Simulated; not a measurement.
# How the geometry moves the gap of YVO4 (I4_1/amd), part 2 of 2

Aim: gaps of YVO4 (I4_1/amd) at the database cell and after a full relaxation.

r2SCAN, HSE06 and G0W0, plane waves, PAW. Known limits of the many-body steps: not at the basis limit; no spin polarisation; d states lean on the start; no spin-orbit coupling.

So far. Step 4 (r2SCAN at the relaxed cell): The gap is indirect, with the least direct gap 0.000 eV higher. Step 5 (HSE06 at the relaxed cell): The gap stands +1.15 eV against r2SCAN.

### Step 6. G0W0 at the relaxed cell

G0W0 replaces the xc potential by the self-energy, built once from these orbitals. Only a window of levels is corrected, while the sums run over the empty bands that the input names.

This step: G0W0 on r2SCAN, plane waves, PAW.

input.yaml reads:

```yaml
crystal:
  lattice:
    - [-3.5648426472, 3.5648426472, 3.1417704789]
    - [3.5648426472, -3.5648426472, 3.1417704789]
    - [3.5648426472, 3.5648426472, -3.1417704789]
  atoms:
    - { symbol: "Y", position: [0.75, 0.25, 0.5] }
    - { symbol: "Y", position: [0.0, 0.0, 0.0] }
    - { symbol: V, position: [0.5, 0.5, 0.0] }
    - { symbol: V, position: [0.25, 0.75, 0.5] }
    - { symbol: O, position: [0.5104036452, 0.326359306, 0.1840443391] }
    - { symbol: O, position: [0.076359306, 0.3923149669, 0.3159556609] }
    - { symbol: O, position: [0.1423149669, 0.326359306, 0.8159556609] }
    - { symbol: O, position: [0.076359306, 0.7604036452, 0.6840443391] }
    - { symbol: O, position: [0.2395963548, 0.923640694, 0.3159556609] }
    - { symbol: O, position: [0.673640694, 0.4895963548, 0.8159556609] }
    - { symbol: O, position: [0.6076850331, 0.923640694, 0.6840443391] }
    - { symbol: O, position: [0.673640694, 0.8576850331, 0.1840443391] }
kpoints:
  mp_grid: { grid: [4, 4, 4] }
hamiltonian:
  xc: r2scan
scf:
  occupations: { method: fixed }
gw:
  n_empty_bands: 341
  ecut_chi: 96
  qp_bands: [v4, c4]
  qp_kpoints: band_edges
  screening: { model: contour_deformation }
```

Launch:

```console
> dft run input.yaml --threads 3 --pin off --max-ram 92160MiB --backend cuda --events-out ev --progress --plain --runs-dir out --devices 1 --max-vram 13GiB
```

Numbers of over 12 decimals in the logs are rounded to 6 here.

Log:

```text
GPUs: using 1 of 1 available (devices: 1).
[...]
GPU FFT provider: cuFFT
GPU libraries: cuBLAS 13.8.2, cuFFT 12.4.0, cuSOLVER 12.3.4
Crystal: 12 atoms, lattice volume = 159.704 Å³
Basis set: ecut = 500 eV, 4055 PW (Γ), exchange–correlation on 180×180×180 points (64 copies of the dense FFT grid, shifted against one another)
Bands: 60, of which v1, the nominal top of the filled ones, is band 48 counted from 1 (47 counted from 0)
[...]
0    52     10.1711   -16.6676    -5.5937   -24.0903  0.7420    12.0551    12.0001  root
[...]
10    49      9.6932   -15.5315    -5.6336   -22.8656  0.7541    11.4364    11.3936  root
    10    50      9.9370   -16.2977    -6.0598   -24.1777  0.7476    11.8095    11.7572  root
    10    51     10.0149   -16.2348    -5.9038   -23.9538  0.7489    11.8817    11.8300  root
    10    52     10.2724   -17.0895    -5.7144   -24.6678  0.7366    12.1966    12.1362  root
[key lines of the parts left out:]
SCF converged after 9 iterations
Free energy (F): -18121.014552 eV
Fermi energy:    5.878895 eV
```

Wall time 25 s (1 × NVIDIA H100 80GB HBM3 (shared by 6 runs) with 3 threads of AMD EPYC 7R13 (Zen 3), shared host); peak memory 2 GiB.

This step gave:

```
bands summed                                 : 389
RPA ε∞ on this mesh (eigenvalues)            : 3.489, 3.489, 4.201
plane waves in the screening matrix          : 349
G0W0 gap on the mesh                         : 5.181 eV
k of the valence top                         : 0, 0, 0
k of the conduction bottom                   : 0, 0, 0
starting gap on the mesh                     : 3.340 eV
least direct G0W0 gap on the computed points : 5.181 eV
```

The gap on the mesh goes from 3.34 eV to 5.18 eV, a correction of +1.84 eV. Between the two edge states, bare exchange in place of the xc potential would open the gap by 11.93 eV, and correlation takes back 10.09 eV.

### Step 7. G0W0 at the given cell

input.yaml reads:

```yaml
crystal:
  lattice:
    - [-3.55915, 3.55915, 3.14465]
    - [3.55915, -3.55915, 3.14465]
    - [3.55915, 3.55915, -3.14465]
  atoms:
    - { symbol: "Y", position: [0.75, 0.25, 0.5] }
    - { symbol: "Y", position: [0.0, 0.0, 0.0] }
    - { symbol: V, position: [0.5, 0.5, 0.0] }
    - { symbol: V, position: [0.25, 0.75, 0.5] }
    - { symbol: O, position: [0.51, 0.3258, 0.1842] }
    - { symbol: O, position: [0.0758, 0.3916, 0.3158] }
    - { symbol: O, position: [0.1416, 0.3258, 0.8158] }
    - { symbol: O, position: [0.0758, 0.76, 0.6842] }
    - { symbol: O, position: [0.24, 0.9242, 0.3158] }
    - { symbol: O, position: [0.6742, 0.49, 0.8158] }
    - { symbol: O, position: [0.6084, 0.9242, 0.6842] }
    - { symbol: O, position: [0.6742, 0.8584, 0.1842] }
kpoints:
  mp_grid: { grid: [4, 4, 4] }
hamiltonian:
  xc: r2scan
scf:
  occupations: { method: fixed }
gw:
  n_empty_bands: 340
  ecut_chi: 96
  qp_bands: [v4, c4]
  qp_kpoints: band_edges
  screening: { model: contour_deformation }
```

Log:

```text
GPUs: using 1 of 1 available (devices: 1).
[...]
GPU FFT provider: cuFFT
GPU libraries: cuBLAS 13.8.2, cuFFT 12.4.0, cuSOLVER 12.3.4
Crystal: 12 atoms, lattice volume = 159.340 Å³
Basis set: ecut = 500 eV, 4023 PW (Γ), exchange–correlation on 180×180×180 points (64 copies of the dense FFT grid, shifted against one another)
Bands: 60, of which v1, the nominal top of the filled ones, is band 48 counted from 1 (47 counted from 0)
[...]
0    52     10.1658   -16.6723    -5.5926   -24.0892  0.7416    12.0451    11.9900  root
[...]
10    49      9.6966   -15.5643    -5.6402   -22.9035  0.7534    11.4386    11.3955  root
    10    50      9.9408   -16.2932    -6.0673   -24.1751  0.7471    11.8076    11.7554  root
    10    51     10.0165   -16.2263    -5.9099   -23.9455  0.7485    11.8775    11.8258  root
    10    52     10.2685   -17.0896    -5.7116   -24.6597  0.7361    12.1874    12.1270  root
[key lines of the parts left out:]
SCF converged after 9 iterations
Free energy (F): -18121.012406 eV
Fermi energy:    5.904425 eV
```

It took 34 s on 1 × NVIDIA H100 80GB HBM3 (shared by 6 runs) with 3 threads; peak memory 2 GiB.

This step gave:

```yaml
bands_summed: 388
rpa_eps_infinity_on_this_mesh_eigenvalues: 3.498, 3.498, 4.222
plane_waves_in_the_screening_matrix: 349
g0w0_gap_on_the_mesh: 5.158 eV
k_of_the_valence_top: 0, 0, 0
k_of_the_conduction_bottom: 0, 0, 0
starting_gap_on_the_mesh: 3.321 eV
least_direct_g0w0_gap_on_the_computed_points: 5.158 eV
```

The gap on the mesh goes from 3.32 eV to 5.16 eV, a correction of +1.84 eV. Between the two edge states, bare exchange in place of the xc potential would open the gap by 11.94 eV, and correlation takes back 10.10 eV.

### Step 8. Together

G0W0 rows are gaps on the mesh, lowered by the amount that the mesh misses the start's edges, a rough step that assumes the same correction there.

```csv
level,given cell (eV),relaxed cell (eV),change (eV)
r2SCAN,3.32,3.34,+0.02
HSE06,-,4.49,-
G0W0@r2SCAN,5.16,5.18,+0.02
```

### Step 9. Summary of results

| Property | Result |
| --- | --- |
| volume change | +0.2 % |
| r2SCAN, given cell | 3.32 eV |
| r2SCAN, relaxed cell | 3.34 eV |
| HSE06, relaxed cell | 4.49 eV |
| G0W0@r2SCAN, relaxed cell | 5.18 eV |
| G0W0@r2SCAN, given cell | 5.16 eV |
| known limits | not at the basis limit; no spin polarisation; d states lean on the start; no spin-orbit coupling |

In words: Relaxation changes the volume by +0.2 % and the gap by +0.02 eV (r2SCAN) and +0.02 eV (G0W0@r2SCAN). Bands and cutoff are finite, so the gap is not at the basis limit. The miss can reach some tenths of an eV and take either sign; the mesh is an error of its own. The runs have no spin polarisation. For a closed low-spin shell that is the natural state; where a d or f shell is open it is a constraint, and the gap is then not the crystal's own. With d states at the gap, one-shot GW leans hard on its start. The many-body steps are scalar-relativistic: spin-orbit coupling is not in them.

[Paths, hosts, dates, memory and timing lines, banners, echoed tables and standing remarks are left out of the program output.]

[Logs are printed without paths, hosts, clocks, repeated set-up lines and the standing remarks that a program may print on its own settings, such as how far it seeks lower states.]

[Runs of the session that timed out or met a known fault of the program may be left out.]

[Cells called generated may have been cut or substituted from an entry of the Crystallography Open Database or the Materials Project.]

[Hosts, paths, dates, database ids (printed as entryN), source tags and the programs' standing remarks are cut or masked in the printed files.]
